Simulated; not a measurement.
# How LiF (Griceite, Fm-3m) expands on warming

Aim: the lattice, expansion, heat capacity and bulk modulus of LiF (Griceite) as it warms.

Experimental results on record:
- volume expansion coefficient 99.6 1e-6/K and heat capacity C_P per formula unit 42 J/mol/K near room temperature (given in “High-Throughput Prediction of Finite-Temperature Properties using the Quasi-Harmonic Approximation”, 2016, arXiv:1603.06924)
- volume expansion coefficient 106.5 1e-6/K near room temperature (given in “Descriptors for thermal expansion in solids”, 2017, arXiv:1701.03966)

Program: an electronic-structure code. Level of theory: DFT LDA, scalar-relativistic, plane waves, PAW. Results are calculated unless marked as measured.

## Step 1: The starting structure

Symmetry: Fm-3m, No. 225, cubic system. Conventional cell: a = 4.028 Å, b = 4.028 Å, c = 4.028 Å, α = 90.00°, β = 90.00°, γ = 90.00°. Li has 6 F at 2.01 Å nearest. Nearest to F lie 6 Li at 2.01 Å. Farther neighbours and most contacts between anions are not listed.

## Step 2: A first coarse run

Before spending time, one coarse run tells the gap and the pressure of the starting cell.

Input file input.yaml:

```yaml
crystal:
  lattice:
    - [0.0, 2.014, 2.014]
    - [2.014, 0.0, 2.014]
    - [2.014, 2.014, 0.0]
  atoms:
    - { symbol: Li, position: [0.0, 0.0, 0.0] }
    - { symbol: F, position: [0.5, 0.5, 0.5] }
kpoints:
  mp_grid: { grid: [8, 8, 8] }
hamiltonian:
  xc: lda
scf:
  occupations: { method: gaussian, width: 0.1 }
output:
  forces: true
  stress: true
  eigenvalues: true
```

The run is started by

```
$ dft run input.yaml --threads 4 --pin off --max-ram 8192MiB --backend cpu --events-out ev --progress --plain --runs-dir out
```

Numbers of over 12 decimals in the logs are rounded to 6 here.

Output:

```text
Engine: dft, aarch64-unknown-linux-gnu
Pseudopotentials: kind: paw
Pseudopotential: Li, paw, valence charge 3, recommended cutoff 420 eV (normal), Li.paw
Pseudopotential: F, paw, valence charge 7, recommended cutoff 420 eV (normal), F.paw
Functional definition: SPW92
  exchange = slater_x
  correlation = pw_c
Crystal: 2 atoms, lattice volume = 16.338 Å³
Basis set: ecut = 420 eV, 331 PW (Γ)
Bands: 9, of which v1, the nominal top of the filled ones, is band 5 counted from 1 (4 counted from 0)
Symmetry: 48 space group operations
Space group: Fm-3m (ITA 225), of the structure as read, at distance tolerance 2.5e-5 Å
k-points: 29 of 512
Non-local potential: Li, projectors of the file, l = 0: 3, l = 1: 2, l = 2: 1
Non-local potential: F, projectors of the file, l = 0: 2, l = 1: 2, l = 2: 1
PAW form: soft (Blöchl's): semilocal exchange-correlation on the pseudo side does not see the compensation charge
PAW frozen core: F, regenerated for the run's functional, and the local potential with it (the file was generated under x = pbe(κ = 0.804, μ = 0.219515), c = pbe(β = 0.066725))
PAW one-centre angular grid: Li, 110 points (default); XC on 64 Gauss nodes
PAW one-centre angular grid: F, 110 points (default); XC on 64 Gauss nodes
Initial density: superposition of atomic densities (neutral atoms: chi_scale 0, normalization atom), corrected by the library's trained network
Initial wavefunctions: pseudopotential atomic-orbital guess
Functional: x = slater, c = lda
SCF iter   1: F=—  HF=-998.687054 eV  |F-HF|=—  |Δ(HF+E_count)|=         —  Δρ=2.12e-2  dr2=5.02e-2  ethr=1.77e-3  ⟨swp⟩=4.2  Hψ=1570  notcnv=0
preconditioner: auto → none  [insulator: Δε(μ)=8.616 eV  Ē_g=21.999 eV  σ=0.100 eV  W_gap=1.00  n_scr=0 (ndim 8)  ℏωp=26.0 eV  f_vac=0.000  D(μ)=0.00/eV (n_scr^D=0)  ε∞_Penn≈2.4]
SCF iter   2: F=—  HF=-998.669367 eV  |F-HF|=—  |Δ(HF+E_count)|=   1.77e-2  Δρ=9.94e-3  dr2=6.49e-3  ethr=5.02e-4  ⟨swp⟩=2.9  Hψ=722  notcnv=0
SCF iter   3: F=—  HF=-998.666538 eV  |F-HF|=—  |Δ(HF+E_count)|=   2.83e-3  Δρ=2.03e-3  dr2=3.57e-4  ethr=6.49e-5  ⟨swp⟩=2.6  Hψ=444  notcnv=0
SCF iter   4: F=—  HF=-998.666162 eV  |F-HF|=—  |Δ(HF+E_count)|=   3.76e-4  Δρ=3.35e-4  dr2=6.78e-6  ethr=3.57e-6  ⟨swp⟩=2.0  Hψ=290  notcnv=0
SCF iter   5: F=—  HF=-998.666156 eV  |F-HF|=—  |Δ(HF+E_count)|=   6.02e-6  Δρ=3.85e-5  dr2=2.04e-7  ethr=6.78e-8  ⟨swp⟩=2.0  Hψ=290  notcnv=0
SCF iter   6: F=-998.666156 eV  HF=-998.666156 eV  |F-HF|=9.90e-11  |Δ(HF+E_count)|=   8.35e-8  Δρ=1.21e-6  dr2=1.62e-10  ethr=1.00e-9  ⟨swp⟩=4.6  Hψ=1060  notcnv=0
SCF 1 converged in 6 iterations: F = -998.666156 eV  dr2 = 1.62e-10
  greatest PAW one-centre occupation: 1.000 electrons in one spin orbital (limit 2), on the Li atom at site 0 (counted from 0), in its partial waves of l = 0
SCF converged after 6 iterations
Free energy (F): -998.666156 eV
Harris-Foulkes:  -998.666156 eV  (|F-HF|=9.90e-11)
Internal energy: -998.666156 eV  (E = F + TS)
E sigma→0 (E₀):  -998.666156 eV
Fermi energy:    5.003062 eV
--- Per-component energies (eV) ---
  E_band       = -118.868547
  E_kinetic    = 228.528484
  E_local      = -639.063630  (includes V_loc(G=0)·N_el)
  E_nonlocal   = 42.865132
  E_hartree    = 221.794478
  E_xc         = -89.573001
  E_vxc        = -116.072505  (∫ρ·V_xc dr)
  E_paw        = -206.203359  (= ΣΔE_a)
  E_vpaw       = -78.717438  (= ΣTr[D̂ρ^β])
  E_aug_tail   = 0.002175  (compensation charges beyond the density's cutoff)
  E_ewald      = -557.129686
  E_core_change = 0.113252  (= ΣΔE_core)
  E_smearing   = -0.000000  (= −TS)
  E_closure    = -0.000000  (closes the sum)
  Σ components = -998.666156   (vs F -998.666156, Δ=0.00e0)
--- Forces (eV/Å), atoms counted from 1 ---
  atom   1  Li    -0.00000000    -0.00000000     0.00000000
  atom   2  F      0.00000000    -0.00000000     0.00000000
  max |Σ_I F_I| component: 3.12e-29 eV/Å
--- Stress (GPa, compression-positive) ---
       -6.461982       0.000000       0.000000
        0.000000      -6.461982       0.000000
        0.000000       0.000000      -6.461982
  P = ⅓ Tr σ = -6.4620 GPa (-64.620 kbar)
--- Band table (eV; the first three rows and the last of 29) ---
  k-point 0: bands = ["-39.1193", "-18.9991", "0.5808", "0.5808", "0.5808", "9.4241", "24.0334", "24.0334", "24.0334"]
  k-point 1: bands = ["-39.1092", "-18.9382", "0.1365", "0.5457", "0.5457", "9.8524", "20.7341", "22.4428", "22.4428"]
  k-point 2: bands = ["-39.0848", "-18.7858", "-0.8176", "0.4628", "0.4628", "10.6335", "18.1151", "20.6683", "20.6683"]
  k-point 28: bands = ["-39.0316", "-18.3001", "-1.5658", "-1.5658", "-0.2281", "15.2329", "15.2329", "17.6006", "19.5056"]
```

Wall time 0.2 s (4 threads of Arm Neoverse V2, shared host); peak memory 0.22 GiB; 0.46 s of CPU time.

Numbers from this step:

```
pressure          : -6.462 GPa
gap on the k-mesh : 8.843 eV
volume per atom   : 8.169 Å³
```

The start is under -6.5 GPa at this level and looks like an insulator or semiconductor on this mesh.

## Step 3: Relaxation

Phonons are second derivatives about a minimum, so cell and atoms are relaxed first, inside the symmetry of the start.

input.yaml, the sections that differ from step 2:

```yaml
kpoints:
  mp_grid: { grid: [10, 10, 10] }
scf:
  occupations: { method: gaussian, width: 0.02 }
relax:
  adjacent_minimum: "off"
  f_tol: 0.005
  max_steps: 80
  cell: { stress_tol: 0.05 }
# crystal, hamiltonian, output: as in step 2
```

Output:

```text
[...]
Crystal: 2 atoms, lattice volume = 16.338 Å³
Basis set: ecut = 420 eV, 331 PW (Γ)
Bands: 9, of which v1, the nominal top of the filled ones, is band 5 counted from 1 (4 counted from 0)
Symmetry: 48 space group operations
[...]
k-points: 47 of 1000
[...]
SCF iter   1: F=—  HF=-998.687102 eV  |F-HF|=—  |Δ(HF+E_count)|=         —  Δρ=2.16e-2  dr2=5.21e-2  ethr=1.77e-3  ⟨swp⟩=4.9  Hψ=2637  notcnv=0
[...]
SCF iter   6: F=-998.666306 eV  HF=-998.666306 eV  |F-HF|=1.69e-11  |Δ(HF+E_count)|=   2.54e-8  Δρ=8.06e-7  dr2=5.15e-11  ethr=4.96e-10  ⟨swp⟩=1.5  Hψ=1270  notcnv=0
SCF 1 converged in 6 iterations: F = -998.666306 eV  dr2 = 5.15e-11
[...]
relax step   1: F+E_penalty+E_count = -998.66630617 eV  Δ(F+E_penalty+E_count) = +0.000e0 eV  max|allowed force component| = 9.479e-29 eV/Å  Δτ_max = 0.0000 Å  P = -6.459 GPa  Ω = 16.338 Å³  (6 SCF iters, dr2 threshold 1.00e-7 eV, accepted)
Crystal: 2 atoms, lattice volume = 15.894 Å³
[...]
iter 1 solved again at ethr=1.56e-6 eV; its pass at ethr=3.10e-3 eV (dr2=1.56e-4 eV) is discarded
[...]
SCF iter   4: F=-998.684323 eV  HF=-998.684323 eV  |F-HF|=1.74e-9  |Δ(HF+E_count)|=   1.16e-6  Δρ=2.49e-5  dr2=2.82e-8  ethr=2.00e-9  ⟨swp⟩=2.2  Hψ=1524  notcnv=0
SCF 2 converged in 4 iterations: F = -998.684323 eV  dr2 = 2.82e-8
relax step   2: F+E_penalty+E_count = -998.68432259 eV  Δ(F+E_penalty+E_count) = -1.802e-2 eV  max|allowed force component| = 1.052e-29 eV/Å  Δτ_max = 0.0000 Å  P = -4.461 GPa  Ω = 15.894 Å³  energy of the carried Pulay correction = +2.832e-3 eV  (4 SCF iters, dr2 threshold 2.00e-7 eV, accepted)
Crystal: 2 atoms, lattice volume = 14.985 Å³
Basis set: ecut = 420 eV, 283 PW (Γ)
[...]
SCF iter   5: F=-998.702399 eV  HF=-998.702399 eV  |F-HF|=1.78e-10  |Δ(HF+E_count)|=   1.72e-8  Δρ=2.86e-6  dr2=6.00e-10  ethr=1.25e-9  ⟨swp⟩=4.1  Hψ=1852  notcnv=0
SCF 3 converged in 5 iterations: F = -998.702399 eV  dr2 = 6.00e-10
relax step   3: F+E_penalty+E_count = -998.70239896 eV  Δ(F+E_penalty+E_count) = -1.808e-2 eV  max|allowed force component| = 1.219e-29 eV/Å  Δτ_max = 0.0000 Å  P = +0.428 GPa  Ω = 14.985 Å³  energy of the carried Pulay correction = +8.881e-3 eV  (5 SCF iters, dr2 threshold 2.00e-7 eV, accepted)
[...]
relax step   4: F+E_penalty+E_count = -998.70197816 eV  Δ(F+E_penalty+E_count) = +4.208e-4 eV  max|allowed force component| = 6.393e-30 eV/Å  Δτ_max = 0.0000 Å  P = -0.027 GPa  Ω = 15.060 Å³  energy of the carried Pulay correction = +8.366e-3 eV  (4 SCF iters, dr2 threshold 2.00e-7 eV, accepted)
[...]
relax step   5: F+E_penalty+E_count = -998.69670965 eV  Δ(F+E_penalty+E_count) = +5.269e-3 eV  max|allowed force component| = 9.014e-30 eV/Å  Δτ_max = 0.0000 Å  P = -0.738 GPa  Ω = 15.060 Å³  stress off target by 7.38e-1 GPa  SCF on the basis re-selected at this cell (its energy is not comparable with the rows above)  (5 SCF iters)
[...]
relax step   6: F+E_penalty+E_count = -998.69778469 eV  Δ(F+E_penalty+E_count) = -1.075e-3 eV  max|allowed force component| = 8.546e-30 eV/Å  Δτ_max = 0.0000 Å  P = -0.002 GPa  Ω = 14.941 Å³  energy of the carried Pulay correction = +7.987e-4 eV  (4 SCF iters, dr2 threshold 2.00e-7 eV, accepted)
[...]
relax step   7: F+E_penalty+E_count = -998.69701447 eV  Δ(F+E_penalty+E_count) = +7.702e-4 eV  max|allowed force component| = 1.482e-29 eV/Å  Δτ_max = 0.0000 Å  P = -0.061 GPa  Ω = 14.941 Å³  stress off target by 6.15e-2 GPa  SCF on the basis re-selected at this cell (its energy is not comparable with the rows above)  (5 SCF iters)
[...]
relax step   8: F+E_penalty+E_count = -998.69708216 eV  Δ(F+E_penalty+E_count) = -6.768e-5 eV  max|allowed force component| = 1.275e-29 eV/Å  Δτ_max = 0.0000 Å  P = -0.003 GPa  Ω = 14.932 Å³  energy of the carried Pulay correction = +6.575e-5 eV  (3 SCF iters, dr2 threshold 9.45e-9 eV, accepted)
[...]
SCF iter   4: F=-998.696913 eV  HF=-998.696913 eV  |F-HF|=1.14e-13  |Δ(HF+E_count)|=  2.00e-10  Δρ=2.47e-7  dr2=2.28e-12  ethr=1.00e-12  ⟨swp⟩=3.1  Hψ=1674  notcnv=0
SCF 9 converged in 4 iterations: F = -998.696913 eV  dr2 = 2.28e-12
relax step   9: F+E_penalty+E_count = -998.69691309 eV  Δ(F+E_penalty+E_count) = +1.691e-4 eV  max|allowed force component| = 1.331e-29 eV/Å  Δτ_max = 0.0000 Å  P = -0.006 GPa  Ω = 14.932 Å³  stress off target by 6.38e-3 GPa  SCF on the basis re-selected at this cell (its energy is not comparable with the rows above)  (4 SCF iters)
[...]
SCF converged after 4 iterations
Free energy (F): -998.696913 eV
[...]
Internal energy: -998.696913 eV  (E = F + TS)
E sigma→0 (E₀):  -998.696913 eV
Fermi energy:    6.199141 eV
[...]
--- Stress (GPa, compression-positive) ---
       -0.006379      -0.000000      -0.000000
       -0.000000      -0.006379       0.000000
       -0.000000      -0.000000      -0.006379
  P = ⅓ Tr σ = -0.0064 GPa (-0.064 kbar)
--- Band table (eV; the first three rows and the last of 47) ---
[...]
--- Relaxed structure (6 steps of the walk, 6 accepted, 3 SCFs on fresh bases) ---
  F+E_penalty+E_count = -998.69691309 eV   max|allowed force component| = 1.331e-29 eV/Å   (the final SCF, on the basis selected at the relaxed cell)
  cell:  # Å, volume = 14.9316 Å³
    - [0, 1.954454, 1.954454]
    - [1.954454, 0, 1.954454]
    - [1.954454, 1.954454, 0]
  atoms:
    - { symbol: Li, position: [0, 0, 0] }
    - { symbol: F, position: [0.5, 0.5, 0.5] }
```

Elapsed: 1.9 s, on 4 threads; peak memory 0.22 GiB; 5.4 s of CPU time.

Step by step:

```csv
step,energy less that of the first step (eV),largest force component (eV/Å),pressure (GPa),volume (Å³)
1,0.0000,0.0000,-6.46,16.34
2,-0.0180,0.0000,-4.46,15.89
3,-0.0361,0.0000,0.43,14.99
4,-0.0357,0.0000,-0.03,15.06
5*,-0.0304,0.0000,-0.74,15.06
6,-0.0315,0.0000,0.00,14.94
7*,-0.0307,0.0000,-0.06,14.94
8,-0.0308,0.0000,0.00,14.93
9*,-0.0306,0.0000,-0.01,14.93
```

Relaxation steps marked * repeat the geometry before them on a plane-wave basis chosen anew for their cell, so energy and pressure can jump there.

The run keeps the 48 symmetry operations that it works with, so distortions that break them were not tested.

```
conventional cell, symmetrised  before  after  change
                         a (Å)   4.028  3.909  -3.0 %
                         b (Å)   4.028  3.909  -3.0 %
                         c (Å)   4.028  3.909  -3.0 %
              volume (Å³/atom)    8.17   7.47  -8.6 %
```

The relaxed structure:

```cif
data_structure
_symmetry_space_group_name_H-M 'P 1'
_symmetry_Int_Tables_number 1
_cell_length_a 2.7640
_cell_length_b 2.7640
_cell_length_c 2.7640
_cell_angle_alpha 60.000
_cell_angle_beta 60.000
_cell_angle_gamma 60.000
_cell_volume 14.93
loop_
_atom_site_label
_atom_site_type_symbol
_atom_site_fract_x
_atom_site_fract_y
_atom_site_fract_z
_atom_site_occupancy
Li1 Li 0.00000 0.00000 0.00000 1
F2 F 0.50000 0.50000 0.50000 1
```

Numbers from this step:

```
pressure          : -0.006379 GPa
gap on the k-mesh : 9.697 eV
volume per atom   : 7.466 Å³
```

The relaxation ends with a pressure of -0.01 GPa.

(Part 1 of 5 ends here.)

[Logs are printed without paths, hosts, clocks, repeated set-up lines and the standing remarks that a program may print on its own settings, such as how far it seeks lower states.]

[Hosts, paths, dates, database ids (printed as entryN), source tags and the programs' standing remarks are cut or masked in the printed files.]

[A step with changed settings may run another functional than the one named; its input shows which.]
